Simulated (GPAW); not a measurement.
Two runs on RbBr (Fm-3m).

The database entry behind the starting cell differs from later determinations by our own check (about 0.5 % short), so it need not match the best structure at ambient conditions.

The structure is cubic, space group Fm-3m (No. 225). Conventional cell: a = 6.854 Å, b = 6.854 Å, c = 6.854 Å, α = 90.00°, β = 90.00°, γ = 90.00°. Nearest to Rb lie 6 Br at 3.43 Å. Nearest to Br lie 6 Rb at 3.43 Å. Farther neighbours and most contacts between anions are not listed.

```
Rb Br
1.0
     0.00000    3.42700    3.42700
     3.42700    0.00000    3.42700
     3.42700    3.42700    0.00000
Rb Br
1 1
Cartesian
  0.0000 0.0000 0.0000
  3.4270 3.4270 3.4270
```

The cell and positions come from the Crystallography Open Database and are kept as given unless a step says otherwise.

The first (GPAW, G0W0 on PBE, PAW, 4×4×4 mesh, 423 bands, screening to 175 eV, Godby-Needs plasmon pole) moved the gap on the mesh from 4.37 eV to 6.90 eV.

Question: What gap does the second give (GPAW, G0W0 on PBE, PAW, 4×4×4 mesh, 423 bands, screening to 175 eV, full frequency, Hilbert transform)?

6.98 eV, that is +0.08 eV from the first. These two treatments agree here; that need not hold for other pole counts or grids.

These stock PAW sets were not made for GW; the filled d or f shell of Br lies in the frozen core, which bears on start and correction.

In the G0W0 run levels were corrected at 1 k point alone, so a gap called «on the mesh» is the least over those, and an edge elsewhere would be missed.

Wall times in the study that this comes from, which may hold more runs than are used here (GPAW, PBE, RbBr, 2 atoms, k-mesh 4×4×4, cutoff 450 eV), all on 4 MPI ranks of Intel Xeon Platinum 8259CL at 2.50GHz (Skylake/Cascade Lake), shared host:

| run | bands | screening cutoff | frequencies | wall time |
| --- | --- | --- | --- | --- |
| states at fixed density | 433 | – | – | 23 s |
| G0W0 | 423 | 175 eV | plasmon pole | 5.4 min |
| G0W0 | 423 | 175 eV | full frequency | 14 min |

Each time is that of one step. Some steps read the files of earlier runs, which need not all be listed here.

[Paths, hosts, dates, memory and timing lines, banners, echoed tables and standing remarks are left out of the program output.]

[Logs are printed without paths, hosts, clocks, repeated set-up lines and the standing remarks that a program may print on its own settings, such as how far it seeks lower states.]

[Runs of the session that timed out or met a known fault of the program may be left out.]

[Hosts, paths, dates, database ids (printed as entryN), source tags and the programs' standing remarks are cut or masked in the printed files.]
